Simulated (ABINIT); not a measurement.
GeS (Pnma), treated twice.

The structure is orthorhombic, space group Pnma (No. 62). The conventional cell has a = 10.481 Å, b = 3.646 Å, c = 4.299 Å, α = 90.00°, β = 90.00°, γ = 90.00°. Nearest to Ge lie 3 S at 2.44 to 2.45 Å. Nearest to S lie 3 Ge at 2.44 to 2.45 Å. Farther neighbours and most contacts between anions are not listed.

```
Ge S
1.0
    10.48100    0.00000    0.00000
     0.00000    3.64600    0.00000
     0.00000    0.00000    4.29900
Ge S
4 4
Direct
  0.12210 0.25000 0.12770
  0.37790 0.75000 0.62770
  0.62210 0.25000 0.37230
  0.87790 0.75000 0.87230
  0.84950 0.25000 0.50230
  0.65050 0.75000 0.00230
  0.34950 0.25000 0.99770
  0.15050 0.75000 0.49770
```

The cell and positions come from the Crystallography Open Database and are kept as given unless a step says otherwise.

The first (ABINIT, G0W0 on PBE, norm-conserving files, 1×4×4 mesh, 164 bands, screening to 106.1 eV, Godby-Needs plasmon pole) moved the gap on the mesh from 1.13 eV to 1.67 eV.

Q: What gap does the second give (ABINIT, evGW on PBE, norm-conserving files, 1×4×4 mesh, 164 bands, screening to 106.1 eV, Godby-Needs plasmon pole, carried to self-consistency)?

1.84 eV, that is +0.17 eV from the first. Updating W too weakens the screening and widens the gap further.

The 1×4×4 mesh is coarse for this cell, which bears on the long-range parts of exchange and screening.

In the updated screening the q = 0 part is built from Kohn-Sham bands under a rigid shift, the other q from the quasiparticle levels.

Measured cost of this study's runs, whether or not they are used above (ABINIT, PBE, GeS, 8 atoms, cutoff 56 Ha), on shared hosts:

| run | k-mesh | bands | screening cutoff | frequencies | hardware | runs | wall time |
| --- | --- | --- | --- | --- | --- | --- | --- |
| SCF | 2×6×6 | – | – | – | 16 MPI ranks of Arm Neoverse N1 | 1 | 8.7 min |
| states at fixed density | 1×4×4 | 180 | – | – | 9 MPI ranks of Arm Neoverse N1 | 1 | 7.1 min |
| screening | 1×4×4 | 164 | 3.9 Ha | plasmon pole | 16 MPI ranks of Arm Neoverse N1 | 1 | 7.4 min |
| G0W0 self-energy | 1×4×4 | 164 | 3.9 Ha | plasmon pole | 16 MPI ranks of Arm Neoverse N1 | 1 | 20 s |
| screening, one cycle | 1×4×4 | 164 | 3.9 Ha | plasmon pole | 16 MPI ranks of Arm Neoverse N1 | 4 | 3.2 to 3.8 min each |
| evGW self-energy, one cycle | 1×4×4 | 164 | 3.9 Ha | plasmon pole | 16 MPI ranks of Arm Neoverse N1 | 2 | 9.8 to 10 min each |

Each time is that of one step. Some steps read the files of earlier runs, which need not all be listed here.

[Paths, hosts, dates, memory and timing lines, banners, echoed tables and standing remarks are left out of the program output.]

[Logs are printed without paths, hosts, clocks, repeated set-up lines and the standing remarks that a program may print on its own settings, such as how far it seeks lower states.]

[Runs of the session that timed out or met a known fault of the program may be left out.]

[Hosts, paths, dates, database ids (printed as entryN), source tags and the programs' standing remarks are cut or masked in the printed files.]

[G0W0 gaps are taken among the corrected bands and points alone; a level outside them can change the order at an edge.]

[Where the unnamed code stands beside ABINIT at settings called matched, ABINIT's density can come from a denser mesh and the files from another edition; pairs whose starting gaps differed by over 0.03 eV were left out, so agreement reads better than it is.]
